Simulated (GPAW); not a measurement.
# Li K ELNES/XANES of LiPd (P-6m2) from DFT, part 3 of 3

Aim: the dependence of the Li K near-edge features of LiPd (P-6m2) on volume.

GPAW 26.7.0; X-ray absorption from dipole matrix elements to empty bands, plane-wave PAW LDA.

So far. Step 4 (Spectrum with XCH, Li atom 2): The total-energy difference is 56.35 eV. One term is added: -3.34 eV, since the hole is spin-paired here and a spin-polarised one costs that much less in the free atom (computed apart). The photon energy is then 53.01 eV. The tabulated edge of the element is 54.7 eV. The functional leaves an error in such absolute values: in the free atom LDA prices this hole 1.0 eV below PBE (computed apart), and PBE is itself good to a few eV.

**7. Reference energy of the supercell**

Level of this step: plane-wave PAW DFT, LDA, self-consistent field (GPAW).

The cell changes for the next run, so it gets a reference energy of its own.

The cell differs from the one that the last finished run ended in (a 6.198 → 6.451 Å, b 6.198 → 6.451 Å, c 6.765 → 7.042 Å).

File scf.py:

```python
import numpy as np
from ase import Atoms
from ase.parallel import parprint, paropen
from gpaw import GPAW, PW, FermiDirac, Mixer, MixerDif, setup_paths
from gpaw.test import gen
setup_paths.insert(0, '.')
gen('Li', name='nch1s', xcname='LDA', corehole=(1, 0, 0), write_xml=True)
from gpaw.mpi import world
world.barrier()

atoms = Atoms('Pd8Li8',
    cell=[[0, -4.8871105, -4.21161272],
     [0, 4.8871105, -4.21161272],
     [5.64314913, 0, 4.21161272]],
    scaled_positions=[[0.58333333, 0.91666667, 0],
     [0.08333333, 0.41666667, 0],
     [0.83333333, 0.16666667, 0.5],
     [0.45833333, 0.29166667, 0.25],
     [0.20833333, 0.04166667, 0.75],
     [0.33333333, 0.66666667, 0.5],
     [0.95833333, 0.79166667, 0.25],
     [0.70833333, 0.54166667, 0.75],
     [0, 0, 0],
     [0.5, 0.5, 0],
     [0.25, 0.25, 0.5],
     [0.875, 0.375, 0.25],
     [0.625, 0.125, 0.75],
     [0.75, 0.75, 0.5],
     [0.375, 0.875, 0.25],
     [0.125, 0.625, 0.75]],
    pbc=True)
atoms.calc = calc = GPAW(legacy_gpaw=True, mode=PW(500), xc='LDA', setups={8: 'nch1s'},
    kpts={'size': (3, 3, 3), 'gamma': True}, occupations=FermiDirac(0.1),
    charge=0, mixer=Mixer(0.1, 5, 50), maxiter=150,
    convergence={'density': 0.0001}, txt='scf.txt')
energy = atoms.get_potential_energy() + calc.get_reference_energy()
ef = calc.get_fermi_level()
out = dict(energy=energy, fermi=ef, forces=atoms.get_forces().tolist())
parprint(f'all-electron energy {energy:.4f} eV, Fermi level {ef:.4f} eV')
ev = np.array([[calc.get_eigenvalues(k, s) for k in range(len(calc.get_ibz_k_points()))] for s in range(calc.get_number_of_spins())])
out['homo'], out['lumo'], out['counts'] = ev[ev < ef].max(), ev[ev > ef].min(), sorted(set((ev < ef).sum((0, 2)).tolist()))
out['filled'] = (ev[:, 0] < ef).sum(1).tolist()
import json
with paropen('out.json', 'w') as f:
    json.dump(out, f)
```

Launch:

```console
$ OMP_NUM_THREADS=1 mpirun -n 2 gpaw python scf.py
```

Numbers of over 12 decimals in the logs are rounded to 6 here.

The program printed:

```text
Input parameters:
  convergence: {density: 0.0001}
  kpts: {gamma: True,
         size: (3, 3, 3)}
  maxiter: 150
  mixer: {backend: pulay,
          beta: 0.1,
          method: separate,
          nmaxold: 5,
          weight: 50}
  mode: {ecut: 500.0,
         name: pw}
  occupations: {fixmagmom: False,
                name: fermi-dirac,
                width: 0.1}
  setups: {8: nch1s}

Initialize ...

[...]
<dir> UserWarning: Initial realspace grid (35,35,40) inconsistent with symmetries.
  warnings.warn(
<dir> UserWarning: Using symmetrized grid: (40,40,40).

  warnings.warn('Using symmetrized grid: ({},{},{}).\n'.format(*N_c))
<dir> UserWarning: Initial realspace grid (35,35,40) inconsistent with symmetries.
  warnings.warn(
<dir> UserWarning: Using symmetrized grid: (40,40,40).

  warnings.warn('Using symmetrized grid: ({},{},{}).\n'.format(*N_c))
all-electron energy -1098445.7167 eV, Fermi level 5.0919 eV
[key lines of the parts left out:]
Converged after 18 iterations.
Dipole moment: (0.000000, -0.789776, 0.000000) |e|*Ang
Free energy:    -64.294010
Fermi level: 5.09188
```

It took 100 s on 2 MPI ranks of Arm Neoverse V1, shared host; peak memory 0.4 GiB.

Reference energy: -1098445.717 eV with the cores included.

**8. Spectrum with XCH, Li atom 2**

Shorter bonds are expected to push antibonding states and scattering resonances up, and longer ones down; the cell is scaled to test that.

Changed against the first core-hole run: volume scale from 1 to 1.06.

File xas.py:

```python
import numpy as np
from ase import Atoms
from ase.parallel import parprint, paropen
from gpaw import GPAW, PW, FermiDirac, Mixer, MixerDif, setup_paths
from gpaw.test import gen
setup_paths.insert(0, '.')
gen('Li', name='fch1s', xcname='LDA', corehole=(1, 0, 1), write_xml=True)
from gpaw.mpi import world
world.barrier()

atoms = Atoms('Pd8Li8',
    cell=[[0, -4.8871105, -4.21161272],
     [0, 4.8871105, -4.21161272],
     [5.64314913, 0, 4.21161272]],
    scaled_positions=[[0.58333333, 0.91666667, 0],
     [0.08333333, 0.41666667, 0],
     [0.83333333, 0.16666667, 0.5],
     [0.45833333, 0.29166667, 0.25],
     [0.20833333, 0.04166667, 0.75],
     [0.33333333, 0.66666667, 0.5],
     [0.95833333, 0.79166667, 0.25],
     [0.70833333, 0.54166667, 0.75],
     [0, 0, 0],
     [0.5, 0.5, 0],
     [0.25, 0.25, 0.5],
     [0.875, 0.375, 0.25],
     [0.625, 0.125, 0.75],
     [0.75, 0.75, 0.5],
     [0.375, 0.875, 0.25],
     [0.125, 0.625, 0.75]],
    pbc=True)
atoms.calc = calc = GPAW(legacy_gpaw=True, mode=PW(500), xc='LDA', setups={8: 'fch1s'},
    kpts={'size': (3, 3, 3), 'gamma': True}, occupations=FermiDirac(0.1),
    charge=-1, mixer=Mixer(0.1, 5, 50), maxiter=150,
    convergence={'density': 0.0001}, txt='scf.txt')
energy = atoms.get_potential_energy() + calc.get_reference_energy()
ef = calc.get_fermi_level()
out = dict(energy=energy, fermi=ef, forces=atoms.get_forces().tolist())
parprint(f'all-electron energy {energy:.4f} eV, Fermi level {ef:.4f} eV')
ev = np.array([[calc.get_eigenvalues(k, s) for k in range(len(calc.get_ibz_k_points()))] for s in range(calc.get_number_of_spins())])
out['homo'], out['lumo'], out['counts'] = ev[ev < ef].max(), ev[ev > ef].min(), sorted(set((ev < ef).sum((0, 2)).tolist()))
out['filled'] = (ev[:, 0] < ef).sum(1).tolist()

from ase.units import Ha
from gpaw.xas import dipole_matrix_elements
nb = int(calc.get_number_of_electrons() / 2) + 181
top, nb = nb, nb + 8 + nb // 12
nscf = calc.fixed_density(kpts={'size': (4, 4, 4), 'gamma': True}, nbands=nb,
    convergence={'bands': top, 'eigenstates': 1e-5}, maxiter=60, txt='nscf.txt')
cell = atoms.cell.array
ops = [cell.T @ U.T @ np.linalg.inv(cell.T) for U in nscf.wfs.kd.symmetry.op_scc]
E = np.arange(-6, 34, 0.1)
fwhm = np.interp(E, [4, 25], [0.9, 3.5])
Y, X, zero, highest = 0, 0, 1e9, 1e9
for spin in range(nscf.get_number_of_spins()):
    wfs = nscf.wfs
    A = dipole_matrix_elements(wfs.setups[8])
    eps = np.zeros((wfs.kd.nibzkpts, nb))
    d = np.zeros((3, A.shape[1], wfs.kd.nibzkpts, nb), complex)
    for kpt in wfs.kpt_u:
        if kpt.s == spin and 8 in kpt.P_ani:
            eps[kpt.k] = kpt.eps_n * Ha
            d[:, :, kpt.k] = (kpt.weight * wfs.nspins / 2) ** 0.5 * np.inner(A, kpt.P_ani[8])
    world.sum(eps)
    world.sum(d)
    T = np.einsum('amkn,bmkn->abkn', d, d.conj()).real
    T = sum(np.einsum('ai,ijkn,bj->abkn', R, T, R) for R in ops) / len(ops)
    empty = eps > ef
    zero, highest = min(zero, eps[empty].min()), min(highest, eps[:, top - 1].min())
    lines = [(eps, T, empty)] if spin == 0 else lines + [(eps, T, empty)]
for eps, T, empty in lines:
    f = np.einsum('aakn->akn', T).reshape(3, -1)
    x = eps.ravel() - zero
    w = np.interp(x, E, fwhm) / 2.35482
    g = np.exp(-0.5 * ((E[:, None] - x) / w) ** 2) / (w * (2 * np.pi) ** 0.5)
    Y = Y + (f * empty.ravel()) @ g.T
    X = X + (f * ~empty.ravel()) @ g.T
out.update(E=E.round(2).tolist(), xas=Y.tolist(), xes=X.tolist(), zero=zero, valid=highest - zero, nk=len(eps), nb=nb)
for i in range(0, len(E), 10):
    parprint(f'{E[i]:7.2f}', *(f'{v:10.3e}' for v in Y[:, i]))
import json
with paropen('out.json', 'w') as f:
    json.dump(out, f)
```

Launch:

```console
$ OMP_NUM_THREADS=1 mpirun -n 2 gpaw python xas.py
```

The program printed:

```text
Input parameters:
  charge: -1
  convergence: {density: 0.0001}
  kpts: {gamma: True,
         size: (3, 3, 3)}
  maxiter: 150
  mixer: {backend: pulay,
          beta: 0.1,
          method: separate,
          nmaxold: 5,
          weight: 50}
  mode: {ecut: 500.0,
         name: pw}
  occupations: {fixmagmom: False,
                name: fermi-dirac,
                width: 0.1}
  setups: {8: fch1s}

Initialize ...

[...]
warnings.warn('Using symmetrized grid: ({},{},{}).\n'.format(*N_c))
<dir> UserWarning: Initial realspace grid (35,35,40) inconsistent with symmetries.
  warnings.warn(
<dir> UserWarning: Using symmetrized grid: (40,40,40).

  warnings.warn('Using symmetrized grid: ({},{},{}).\n'.format(*N_c))
all-electron energy -1098389.2493 eV, Fermi level 5.2140 eV
[...]
32.00  1.816e-03  1.797e-03  1.460e-03
  33.00  1.660e-03  1.647e-03  1.219e-03
[key lines of the parts left out:]
Converged after 20 iterations.
Dipole moment: (0.000000, -0.785889, 0.000000) |e|*Ang
Free energy:    -75.242697
Fermi level: 5.21403
```

Wall time 11 min (2 MPI ranks); peak memory 0.78 GiB.

```tsv
E (eV)	first run	this run
-2.0	0.00	0.00
-1.0	0.00	0.00
0.0	0.48	0.47
1.0	1.32	1.34
2.0	1.14	1.12
3.0	0.63	0.65
4.0	0.78	0.72
5.0	0.58	0.70
6.0	1.21	1.30
7.0	1.31	1.33
8.0	1.33	1.39
9.0	1.43	1.55
10.0	1.62	1.68
11.0	1.64	1.50
12.0	1.24	1.04
13.0	0.90	0.84
14.0	0.82	0.81
15.0	0.77	0.72
16.0	0.66	0.64
17.0	0.61	0.66
18.0	0.65	0.68
19.0	0.65	0.63
20.0	0.61	0.56
21.0	0.55	0.50
22.0	0.49	0.47
23.0	0.46	0.46
24.0	0.45	0.47
25.0	0.47	0.50
26.0	0.50	0.52
27.0	0.51	0.54
28.0	0.53	0.58
29.0	0.56	0.62
30.0	0.60	0.66
31.0	0.63	0.64
32.0	0.62	0.59
```

The scaled spectrum changes by 8 % r.m.s. The highest intensity below 16 eV goes from 10.6 eV (1.68) to 10.2 eV (1.68).

The photon energy of the zero moves by +0.12 eV.

**9. Supercell without a hole, the energy reference**

The cell changes for the next run, so it gets a reference energy of its own.

The cell differs from the one that the last finished run ended in (a 6.451 → 6.512 Å, b 6.451 → 6.512 Å, c 7.042 → 7.107 Å).

Changes to scf.py since step 7:

```diff
@@ -11,5 +11,5 @@
 atoms = Atoms('Pd8Li8',
-    cell=[[0, -4.8871105, -4.21161272],
-     [0, 4.8871105, -4.21161272],
-     [5.64314913, 0, 4.21161272]],
+    cell=[[0, -4.93278708, -4.25097587],
+     [0, 4.93278708, -4.25097587],
+     [5.6958919, 0, 4.25097587]],
     scaled_positions=[[0.58333333, 0.91666667, 0],
```

Launch:

```console
$ OMP_NUM_THREADS=1 mpirun -n 2 gpaw python scf.py
```

The program printed:

```text
Input parameters:
  convergence: {density: 0.0001}
  kpts: {gamma: True,
         size: (3, 3, 3)}
  maxiter: 150
  mixer: {backend: pulay,
          beta: 0.1,
          method: separate,
          nmaxold: 5,
          weight: 50}
  mode: {ecut: 500.0,
         name: pw}
  occupations: {fixmagmom: False,
                name: fermi-dirac,
                width: 0.1}
  setups: {8: nch1s}

Initialize ...

[...]
<dir> UserWarning: Initial realspace grid (35,35,40) inconsistent with symmetries.
  warnings.warn(
<dir> UserWarning: Using symmetrized grid: (40,40,40).

  warnings.warn('Using symmetrized grid: ({},{},{}).\n'.format(*N_c))
<dir> UserWarning: Initial realspace grid (35,35,40) inconsistent with symmetries.
  warnings.warn(
<dir> UserWarning: Using symmetrized grid: (40,40,40).

  warnings.warn('Using symmetrized grid: ({},{},{}).\n'.format(*N_c))
all-electron energy -1098445.3214 eV, Fermi level 4.8183 eV
[key lines of the parts left out:]
Converged after 18 iterations.
Dipole moment: (-0.000000, -0.845737, -0.000000) |e|*Ang
Free energy:    -63.899917
Fermi level: 4.81831
```

Elapsed: 99 s, on 2 MPI ranks; peak memory 0.4 GiB; 3.3 min of CPU time.

Reference energy: -1098445.321 eV with the cores included.

**10. Spectrum with XCH, Li atom 2**

Shorter bonds are expected to push antibonding states and scattering resonances up, and longer ones down; the cell is scaled to test that.

Changed against the first core-hole run: volume scale from 1 to 1.09.

Changes to xas.py since step 8:

```diff
@@ -11,5 +11,5 @@
 atoms = Atoms('Pd8Li8',
-    cell=[[0, -4.8871105, -4.21161272],
-     [0, 4.8871105, -4.21161272],
-     [5.64314913, 0, 4.21161272]],
+    cell=[[0, -4.93278708, -4.25097587],
+     [0, 4.93278708, -4.25097587],
+     [5.6958919, 0, 4.25097587]],
     scaled_positions=[[0.58333333, 0.91666667, 0],
@@ -45,3 +45,3 @@
 from gpaw.xas import dipole_matrix_elements
-nb = int(calc.get_number_of_electrons() / 2) + 181
+nb = int(calc.get_number_of_electrons() / 2) + 185
 top, nb = nb, nb + 8 + nb // 12
```

Launch:

```console
$ OMP_NUM_THREADS=1 mpirun -n 2 gpaw python xas.py
```

The program printed:

```text
Input parameters:
  charge: -1
  convergence: {density: 0.0001}
  kpts: {gamma: True,
         size: (3, 3, 3)}
  maxiter: 150
  mixer: {backend: pulay,
          beta: 0.1,
          method: separate,
          nmaxold: 5,
          weight: 50}
  mode: {ecut: 500.0,
         name: pw}
  occupations: {fixmagmom: False,
                name: fermi-dirac,
                width: 0.1}
  setups: {8: fch1s}

Initialize ...

[...]
warnings.warn('Using symmetrized grid: ({},{},{}).\n'.format(*N_c))
<dir> UserWarning: Initial realspace grid (35,35,40) inconsistent with symmetries.
  warnings.warn(
<dir> UserWarning: Using symmetrized grid: (40,40,40).

  warnings.warn('Using symmetrized grid: ({},{},{}).\n'.format(*N_c))
all-electron energy -1098388.7939 eV, Fermi level 4.9369 eV
[...]
32.00  1.787e-03  1.769e-03  1.355e-03
  33.00  1.557e-03  1.554e-03  1.179e-03
[key lines of the parts left out:]
Converged after 21 iterations.
Dipole moment: (-0.000000, -0.842277, -0.000000) |e|*Ang
Free energy:    -74.789069
Fermi level: 4.93691
```

Run time: 11 min. Hardware: 2 MPI ranks; peak memory 0.8 GiB.

```tsv
E (eV)	first run	this run
-2.0	0.00	0.00
-1.0	0.00	0.00
0.0	0.48	0.44
1.0	1.32	1.34
2.0	1.14	1.14
3.0	0.63	0.66
4.0	0.78	0.70
5.0	0.58	0.76
6.0	1.21	1.33
7.0	1.31	1.35
8.0	1.33	1.43
9.0	1.43	1.59
10.0	1.62	1.69
11.0	1.64	1.41
12.0	1.24	0.98
13.0	0.90	0.84
14.0	0.82	0.81
15.0	0.77	0.70
16.0	0.66	0.65
17.0	0.61	0.69
18.0	0.65	0.68
19.0	0.65	0.61
20.0	0.61	0.53
21.0	0.55	0.49
22.0	0.49	0.46
23.0	0.46	0.46
24.0	0.45	0.48
25.0	0.47	0.51
26.0	0.50	0.53
27.0	0.51	0.56
28.0	0.53	0.61
29.0	0.56	0.65
30.0	0.60	0.67
31.0	0.63	0.63
32.0	0.62	0.57
```

The scaled spectrum changes by 10 % r.m.s. The highest intensity below 16 eV goes from 10.6 eV (1.68) to 10.0 eV (1.69).

The photon energy of the zero moves by +0.18 eV.

**11. The volumes side by side**

```tsv
volume	nearest distance (Å)	shift of the zero (eV)	maximum 1 (eV above own zero)	maximum 2 (eV above own zero)	maximum 3 (eV above own zero)	maximum 4 (eV above own zero)
0.94	2.558	-0.11	1.1	4.0	11.1	19.6
1	2.611	+0.00	1.2	3.8	10.6	18.6
1.06	2.662	+0.12	1.2	3.7	10.2	17.8
1.09	2.687	+0.18	1.3	3.7	10.0	17.4
```

The curves, each shifted by its zero's change so that they share one photon-energy axis, counted from the zero at V × 1:

```tsv
E (eV)	V × 0.94	V × 1	V × 1.06	V × 1.09
-2.0	0.00	0.00	0.00	0.00
-1.0	0.01	0.00	0.00	0.00
0.0	0.65	0.48	0.34	0.27
1.0	1.31	1.32	1.31	1.28
2.0	1.10	1.14	1.18	1.23
3.0	0.60	0.63	0.66	0.69
4.0	0.81	0.78	0.76	0.76
5.0	0.54	0.58	0.64	0.65
6.0	1.13	1.21	1.27	1.29
7.0	1.30	1.31	1.34	1.35
8.0	1.30	1.33	1.38	1.41
9.0	1.34	1.43	1.53	1.56
10.0	1.54	1.62	1.67	1.68
11.0	1.68	1.64	1.54	1.49
12.0	1.42	1.24	1.08	1.03
13.0	0.99	0.90	0.85	0.84
14.0	0.82	0.82	0.82	0.82
15.0	0.79	0.77	0.73	0.72
16.0	0.70	0.66	0.64	0.64
17.0	0.60	0.61	0.66	0.68
18.0	0.60	0.65	0.68	0.69
19.0	0.63	0.65	0.64	0.62
20.0	0.63	0.61	0.56	0.55
21.0	0.59	0.55	0.51	0.49
22.0	0.53	0.49	0.47	0.46
23.0	0.48	0.46	0.46	0.46
24.0	0.46	0.45	0.47	0.48
25.0	0.45	0.47	0.49	0.50
26.0	0.47	0.50	0.51	0.53
27.0	0.50	0.51	0.53	0.55
28.0	0.51	0.53	0.57	0.60
29.0	0.52	0.56	0.62	0.65
30.0	0.54	0.60	0.65	0.67
31.0	0.58	0.63	0.65	0.64
32.0	0.61	0.62	0.60	0.58
```

**12. Results**

```json
{
 "absorber and edge": "Li K, atom 2 of the ground-state input (counted from 1)",
 "surroundings": "6 Pd at 2.61 Å and 6 Li at 2.77 Å (anticuboctahedral, as in hcp, site symmetry -6m2)",
 "highest intensity below 16 eV": "10.6 eV above the zero, height 1.68",
 "photon energy of the zero, with the added terms": "53.0 eV (raw 56.4 eV; LDA puts this hole about 1 eV below PBE, itself good to a few eV)"
}
```

**Reading.** From V × 0.94 to V × 1.09 the nearest distance grows by 0.129 Å and the zero moves by +0.28 eV. Above their own zero, the maxima move from 1.1 to 1.3 eV, from 4.0 to 3.7 eV, from 11.1 to 10.0 eV and from 19.6 to 17.4 eV. The one highest in energy moves most, in the direction that the rule ΔE·R² ≈ constant for scattering resonances gives. The Li K edge of atom 2, with 6 Pd at 2.61 Å and 6 Li at 2.77 Å (anticuboctahedral, as in hcp, site symmetry -6m2), has its highest intensity of the first 16 eV at 10.6 eV above the zero, near 64 eV in photon energy (LDA puts this hole about 1 eV below PBE, itself good to a few eV), 1.7 times the mean level of the first 20 eV (Gaussian full width 0.9 eV up to 4 eV, rising linearly to 3.5 eV at 25 eV). At the Li K edge of atom 2 polarisation matters most near 1.0 eV, where the curves differ by 0.9 on this scale. The holes are only 6.3 Å apart, so the shape is probably not converged with cell size; no larger cell was run here. The mesh is coarse (0.29 Å⁻¹ between points), so small maxima may be mesh ripples. The structure is a published determination, not relaxed.

[Banner, clock and machine lines of the logs are left out without a mark of their own.]

[Logs are printed without paths, hosts, clocks, repeated set-up lines and the standing remarks that a program may print on its own settings, such as how far it seeks lower states.]

[Hosts, paths, dates, database ids (printed as entryN), source tags and the programs' standing remarks are cut or masked in the printed files.]

[Lists of maxima count a maximum above −3 eV only where it reaches 4 % of the highest in the window and stands out from its surroundings by 2 % of it (1.5 % where it reaches 55 %); shoulders and weaker maxima are passed over, and of the rest the first, up to two pre-edge ones and the few strongest are named.]
